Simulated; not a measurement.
# Sb_O in ThGeO4 (I4_1/amd), charge 0, part 2 of 2

Wanted: the geometry of Sb_O at charge 0 in ThGeO4 (I4_1/amd), and the states that it brings. We take a cell of 48 host atoms with 1 O taken out and 1 Sb put in.

Plane-wave PAW DFT, r2SCAN; relaxation and single points of a defect supercell.

So far: The structure; Relaxation, r2SCAN.

**3. Single point**

Level of this step: plane-wave PAW DFT, r2SCAN; single point of a neutral defect supercell on the structure relaxed with r2SCAN.

The relaxed structure is kept and the sampling changed to a 2×2×2 shifted mesh. This run also reports how far each state near the gap is spread, and the spin density at the nuclei.

The sampling is now a 2×2×2 shifted mesh.

File q0_M1.point/input.yaml:

```yaml
crystal:
  checkpoint: "../q0_M1.relax.run"
  host: checkpoint
basis:
  ecutwfc: 500
  xc_grid: 2
hamiltonian:
  xc: r2scan
kpoints:
  mp_grid: { grid: [2, 2, 2], shift: [0.5, 0.5, 0.5] }
magnetization:
  spin_polarized: true
  initial_magnetization: 1
  spin_locking: { lock_magnetization: hard }
scf:
  occupations: { method: fermi_dirac, width: 0.01 }
  max_iter: 60
output:
  forces: true
  eigenvalues: true
  charged_corrections:
    epsilon: [3.93, 3.93, 4.27]
    static_epsilon: [14.55, 14.55, 13.71]
    defect_position: [0.320642, 0.5024, 0.4976]
  eigenstates: { localisation: true }
  populations: true
  efg: {}
  band_densities: [{ bands: [v1, v1] }, { bands: [c1, c1] }]
  write_density: true
  write_potential: true
  volumetric_format: npy
checkpoint:
  read: "../q0_M1.relax.run"
  write: "../q0_M1.point.run"
  compress: false
  write_wavefunctions: false
  write_every: 100000
```

On the command line:

```console
> dft run input.yaml --threads 4 --pin off --max-ram 7536MiB --backend cpu --events-out ev --progress --plain --runs-dir out
```

Numbers of over 12 decimals in the logs are rounded to 6 here.

The program printed:

```text
[...]
crystal.checkpoint: the structure is that of <dir>, a `relax` run, at its step 16: its result, under r2scan at a charge of 0 e; 48 atoms read, 0 with a starting moment; crystal.structure_sha256 for this input is
Th: projections on atomic orbitals take those of the free atom [Xe 4f14 5d10] 5f0 6s2 6p6 6d2 7s2, of charge +0.00 (hamiltonian.pseudopotentials.projection_atoms); [...]
Sb, Th: output.efg is read without spin–orbit coupling, which moves field gradients at and beside such atoms by some per cent and up to a factor of two; PAW files take it under magnetization.noncollinear and magnetization.spin_orbit
[...]
Crystal: 48 atoms, lattice volume = 690.808 Å³
Basis set: ecut = 500 eV, 17567 PW (Γ), exchange–correlation on 144×144×150 points (8 copies of the dense FFT grid, shifted against one another)
Bands: 253, of which v1, the nominal top of the filled ones, is band 205 counted from 1 (204 counted from 0)
Symmetry: 1 space group operations
[...]
k-points: 4 of 8 (time reversal used)
[...]
Stability of the state it starts from, as read at its close in the collinear treatment: not read, because the mixer in use, unlike msr1, does not test its closes by its own steps (another_mixer); its run was given moments
Starting moments: Σ|m| = 1 μB on 48 of 48 sites; this step starts from the density that it was given
[...]
SCF iter   9: F=-164559.999163 eV  HF=-164559.999163 eV  |F-HF|=2.62e-10  |Δ(HF+E_count)|=   2.03e-8  Δρ=7.44e-7 (↑7.44e-7 ↓7.19e-7)  dr2=1.19e-8  dr2_τ=1.38e-10  dr2_m=2.74e-10  M=1.000 μB ∫|m|=1.172 μB  ethr=1.62e-11  ⟨swp⟩=8.0  Hψ=11910  notcnv=0
SCF 1 converged in 9 iterations: F = -164559.999163 eV  dr2 = 1.19e-8
[...]
this state was not tested for a lower state beside it, because the mixer in use, unlike msr1, does not test its closes by its own steps (another_mixer; see scf.mixing.algorithm and scf.lower_state_search)
SCF converged after 9 iterations
Magnetization: 1.0000 μB (205.0000 up, 204.0000 down)
Absolute magnetization: 1.1816 μB (∫|ρ↑−ρ↓|, with the PAW one-centre terms)
[...]
Per-site moments (μB) at R_I (Å): [(0.000346216, 0.968934), (0.011852, 0.952633), (-0.00219649, 0.967589), [... 45 left out ...]
Free energy (F): -164559.999163 eV
[...]
Internal energy: -164559.999163 eV  (E = F + TS)
E sigma→0 (E₀):  -164559.999163 eV
Fermi energy:    10.551426 (↑ 11.375605, ↓ 10.460867) eV
[...]
--- Forces (eV/Å), atoms counted from 1 ---
  atom   1  Th     0.01581772     0.01429804    -0.00885591
  atom   2  Th     0.00096846     0.07561010    -0.08214491
  [... 2 atoms left out ...]
  atom   5  Th     0.03969926    -0.01374342    -0.00308312
  [... 9 atoms left out ...]
  atom  15  Ge     0.01656072     0.03985868     0.01369556
  [... 3 atoms left out ...]
  atom  19  O     -0.00506817    -0.01613860    -0.06205935
  [... 1 atom left out ...]
  atom  21  O     -0.01211222    -0.01420172     0.00306924
  [... 3 atoms left out ...]
  atom  25  O     -0.00557724    -0.01272616    -0.03759304
  atom  26  O      0.04505963    -0.02592911    -0.02406982
  [... 3 atoms left out ...]
  atom  30  Sb    -0.04410885    -0.00334735     0.01720836
  [... 3 atoms left out ...]
  atom  34  O     -0.01467933    -0.01057766     0.03629610
  [... 6 atoms left out ...]
  atom  41  O     -0.01086227     0.01677647     0.06627118
  [... 7 atoms left out ...]
  max |Σ_I F_I| component: 9.21e-4 eV/Å
--- PAW observables at the nuclei: V_zz in 10²¹ V/m², potentials from the cell's mean, atoms counted from 1 ---
  [... 2 lines on atoms farther from the defect left out ...]
  atom   2  Th V_zz =   +24.600241   η = 0.3483   by run symmetry: allowed
            electrostatic potential = -20414.068037 V   contact ρ = 31061919.889056 e/Å³   contact ρ_s (e/Å³): all electrons +1.197009, valence +1.226073
  [... 4 lines on atoms farther from the defect left out ...]
  atom   5  Th V_zz =   -18.003198   η = 0.8329   by run symmetry: allowed
[...]
atom  15  Ge V_zz =    +6.520699   η = 0.3207   by run symmetry: allowed
[...]
atom  19  O  V_zz =    +7.976488   η = 0.1790   by run symmetry: allowed
[...]
atom  21  O  V_zz =    +8.336386   η = 0.2326   by run symmetry: allowed
[...]
atom  25  O  V_zz =    +8.568762   η = 0.0516   by run symmetry: allowed
[...]
atom  26  O  V_zz =    +8.356649   η = 0.2851   by run symmetry: allowed
[...]
atom  30  Sb V_zz =   +42.652166   η = 0.9462   by run symmetry: allowed
[...]
atom  34  O  V_zz =    +8.282594   η = 0.2063   by run symmetry: allowed
[...]
atom  41  O  V_zz =    +8.814103   η = 0.2035   by run symmetry: allowed
[...]
--- Band table (eV; the first three rows and the last of 8) ---
[...]
[... further k-points left out ...]
--- Löwdin populations: 48 sites ---
  site symbol       q [e]    m [muB]
     0     Th     10.6375     0.0012
     1     Th     10.7207     0.0378
  [... 2 atoms left out ...]
     4     Th     10.8559     0.0236
  [... 9 atoms left out ...]
    14     Ge     12.8193     0.0035
  [... 3 atoms left out ...]
    18      O      6.6471     0.0083
  [... 1 atom left out ...]
    20      O      6.6769     0.0001
  [... 3 atoms left out ...]
    24      O      6.6794     0.0118
    25      O      6.6921     0.0827
  [... 3 atoms left out ...]
    29     Sb     14.9198     0.6763
  [... 3 atoms left out ...]
    33      O      6.6571     0.0148
  [... 6 atoms left out ...]
    40      O      6.6908     0.0030
  [... 7 atoms left out ...]
  spilling = 0.004048 (of n_electrons = 409.000000)
--- Band densities, each state counted as filled ---
  window                                       electrons  max residual (eV)  cut levels
  bands: [v1, v1]                    1.000000 + 1.000000             3.7e-4           0
  bands: [c1, c1]                    1.000000 + 1.000000             3.6e-4           0
```

Elapsed: 3.7 min, on 4 threads of Arm Neoverse V1, shared host; peak memory 4.9 GiB.

Reading the cycles: dr2 is the Hartree energy of the density residual (eV), the measure of convergence; HF is the Harris–Foulkes estimate of the energy, which meets the free energy F at convergence.

Under r2SCAN at a 2×2×2 shifted mesh the largest force component on this structure is 0.08 eV/Å.

From eigenstates.tsv, first k-point; energies on the run's zero. The participation number counts the atoms that a state is spread over, of 48; bands count from 0.

```csv
spin,band,energy (eV),occupation,participation,largest share on,share
down,198,7.550,1.00,22.7,O47,0.10
down,199,7.572,1.00,25.2,O47,0.10
down,200,7.651,1.00,23.7,O39,0.08
down,201,7.710,1.00,20.1,O39,0.12
down,202,9.071,1.00,7.9,Sb30,0.27
down,203,9.802,1.00,3.9,Sb30,0.48
down,204,11.158,0.00,4.1,Sb30,0.47
down,205,12.780,0.00,37.0,Th2,0.06
down,206,13.122,0.00,14.8,Th8,0.13
down,207,13.345,0.00,17.9,Th4,0.11
down,208,13.429,0.00,15.0,Th2,0.18
up,199,7.550,1.00,25.6,O23,0.07
up,200,7.636,1.00,23.0,O46,0.08
up,201,7.698,1.00,19.5,O39,0.13
up,202,8.943,1.00,7.9,Sb30,0.27
up,203,9.624,1.00,3.9,Sb30,0.48
up,204,9.973,1.00,3.9,Sb30,0.48
up,205,12.766,0.00,37.1,Th2,0.06
up,206,13.104,0.00,14.8,Th8,0.12
up,207,13.328,0.00,17.6,Th5,0.11
up,208,13.378,0.00,15.5,Th2,0.18
up,209,13.432,0.00,12.0,Th2,0.20
```

Under r2SCAN at the first k-point of a 2×2×2 shifted mesh, the highest filled state is spin up, spread over 4 of 48 atoms, and the lowest empty one, 1.18 eV above it, is spin down, spread over 4 of 48 atoms.

Löwdin populations of the atoms near the centre, and their excess over far atoms of the same element, which can also hold differences between inequivalent host sites (the log counts sites from 0):

```csv
atom,distance from the centre (Å),electrons,excess
Sb30,1.32,14.920,-
Ge15,2.23,12.819,0.395
Th2,2.54,10.721,0.061
Th5,2.65,10.856,0.196
O41,2.76,6.691,0.017
O19,2.79,6.647,-0.026
O21,3.06,6.677,0.004
O34,3.08,6.657,-0.016
```

The largest moments in the atoms' spheres: Sb30 0.19, O26 0.08, O22 0.07, O39 0.02, O34 0.01, Th2 0.01 μB.

Contact couplings A = (2/3) μ0 ge μB gN μN ρs / (2S h), for each element's most abundant magnetic isotope:

```csv
atom,isotope,distance from the centre (Å),contact spin density (e/Å³),A (MHz)
O26,17O,3.19,0.593,-53.3
Sb30,121Sb,1.32,0.283,45.2
Th2,229Th,2.54,1.20,25.6
O22,17O,3.44,0.270,-24.3
Ge15,73Ge,2.23,-0.710,16.5
Th6,229Th,4.74,0.643,13.7
Th5,229Th,2.65,0.399,8.5
O34,17O,3.08,0.0901,-8.1
O43,17O,3.96,0.0817,-7.3
O25,17O,3.13,0.0652,-5.9
```

Spin density in the ac plane at fractional y = 0.502, through the centre, with atoms of Th and Ge and O and Sb within 0.45 Å of it.

Ten even steps from '0' (-0.96 × 1e-2 e/Å³) to '9' (4.05 × 1e-2 e/Å³), each cell a mean:
```
111111111111111111111111111
111111111111111111111111111
111111111111111111111111111
111111111111111111111111111
111111111111111111111111111
111111111111111111111111111
111111111111111111111111111
111111111111111111111111111
111111111111111111111111111
111111111111111111111111111
111111111111112111111111111
111111000000012211111221111
111210000111001211111111111
111221000123211111111111111
111121000246432111122111111
111111101239744211134211111
111111111123444321123211111
111221211112344321112211111
111222111111122221111111111
111122211111111111111111111
111111111111111111111111111
111111111111111111111111111
111111111111111111111111111
111111111111111111111111111
```
Columns run along a (9.8 Å), rows up along c (10.3 Å). Atoms in or near the plane, at fractional coordinates: Th at (0.49, 0.01), Ge at (0.55, 0.51), O at (0.12, 0.86), Sb at (0.43, 0.36), O at (0.21, 0.25), O at (0.76, 0.35).

Electrostatic potential energy in the ac plane at fractional y = 0.502, through the centre, with atoms of Th and Ge and O and Sb within 0.45 Å of it. With pseudopotentials it is smooth inside the atoms' cores, unlike the true potential.

Ten even steps from '0' (-32 eV) to '9' (15 eV), each cell a mean:
```
888778999973000027875688888
987767899997410026898799999
973467899999865457899999999
983147899999988888999999999
997448999999999999999999999
999999999999999999999999999
999999999999999999999999999
999999999999999999998888999
999999999998888999998777899
999999999998655789998767789
888999999997421368999866788
887889999988510026899953588
876678887667741014799985578
876667886434565334789999899
987777886333357777534899999
999888887433336888610389999
999978898743335899961179999
999843699875446899998789999
999962279988878899988889999
999997578888889999987778999
999999998765578999987666899
999999998630014789987545689
999999998620000379988754578
888889999840000058877876678
```
Columns run along a (9.8 Å; values clipped at the 3rd and 97th percentile), rows up along c (10.3 Å). Atoms in or near the plane, at fractional coordinates: Th at (0.49, 0.01), Ge at (0.55, 0.51), O at (0.12, 0.86), Sb at (0.43, 0.36), O at (0.21, 0.25), O at (0.76, 0.35).

Valence density in the ac plane at fractional y = 0.502, through the centre, with atoms of Th and Ge and O and Sb within 0.45 Å of it. It is the smooth field of the valence electrons, not physical close to the nuclei.

Ten steps, logarithmic in the rise over the least value, from '_' (0 e/Å³) to '@' (19 e/Å³), each cell a mean:
```
..........__........::--========--::::--====--........
::------::......::::..::--======--::..::--==--..____..
::==++++--::......::......::----::..__....::::..______
..--++**++--..____....______..........________________
__..--++++--..__________________........______________
____..::--::..__________________....::..______________
________....______________________........____________
______________________________________......__________
....____________________....____________..............
::....________________..::::::..________..::::::......
..::....____________....--++##++::______..::====--....
....::....__..........::--**@@@@++::____..::==++==--..
....::::........::::::::::==##@@**--::..__..--====--::
....::::::....::--==++==------====------::....::----::
____....::....::--++##%%**--::::::--==++++--..........
____....::......::==##@@%%++--....::==**##**--..______
____..::----::....::==**##++--::....::==****==::______
____..--++++==::....::--==----::..__..::--==--..______
______::==**++==::......::::::....______........______
________::==++==::..............________..........____
__________..::::::::::--::::..__________..::::::......
..____________....::--======--..____......::----::::::
....______________::--========--....::::::::::--::::..
......____________..--==----====--..::--==--::::::....
```
Columns run along a (9.8 Å), rows up along c (10.3 Å). Atoms in or near the plane, at fractional coordinates: Th at (0.49, 0.01), Ge at (0.55, 0.51), O at (0.12, 0.86), Sb at (0.43, 0.36), O at (0.21, 0.25), O at (0.76, 0.35).

**4. Summary of results**

```yaml
charge: 0
total_moment: 1.00 μB, locked in the input
energy_gained_in_the_first_finished_relaxation_of_this_state_as_set_up: 13.85 eV, from the randomly displaced start
largest_displacement_from_the_ideal_sites: 1.32 Å
neighbours_of_sb30: Ge 2.40, O 2.82, O 2.87, O 2.98, Th 2.98, O 3.02 Å
move_of_sb30_off_its_site: 1.32 Å
highest_filled_state_at_the_first_k_point: spin up, spread over 4 of 48 atoms
lowest_empty_state_at_the_first_k_point: 1.18 eV above it, spin down, spread over 4 of 48 atoms
largest_contact_hyperfine_coupling: -53 MHz (17O, O26)
```

In words: At charge 0 the cell relaxes by 13.85 eV from its start (a figure that depends in part on that start) in its first finished relaxation; after the last one (r2SCAN) atoms stand up to 1.32 Å from the ideal sites; at the first k-point the highest filled state is spread over 4 of 48 atoms and the lowest empty one lies 1.18 eV above it. The energy fell by 13.850 eV from the randomly displaced start; against the sites as typed, Sb30 ends farthest off, by 1.32 Å, once the mean shift is taken out. Sb30 ends 1.32 Å from where it was put, so the defect's name tells the start alone. Limits: r2SCAN makes the gap too small and tends to spread out bound carriers; spin–orbit coupling, which can matter with heavy atoms, is left out.

[Logs are printed without paths, hosts, clocks, repeated set-up lines and the standing remarks that a program may print on its own settings, such as how far it seeks lower states.]

[Hosts, paths, dates, database ids (printed as entryN), source tags and the programs' standing remarks are cut or masked in the printed files.]

[A defect's name tells the site on which it was built; relaxed atoms can leave that site.]

[For some hosts the program warned that the k-mesh of the response run may be too coarse for force constants and the static dielectric constant; such warnings are not shown here.]
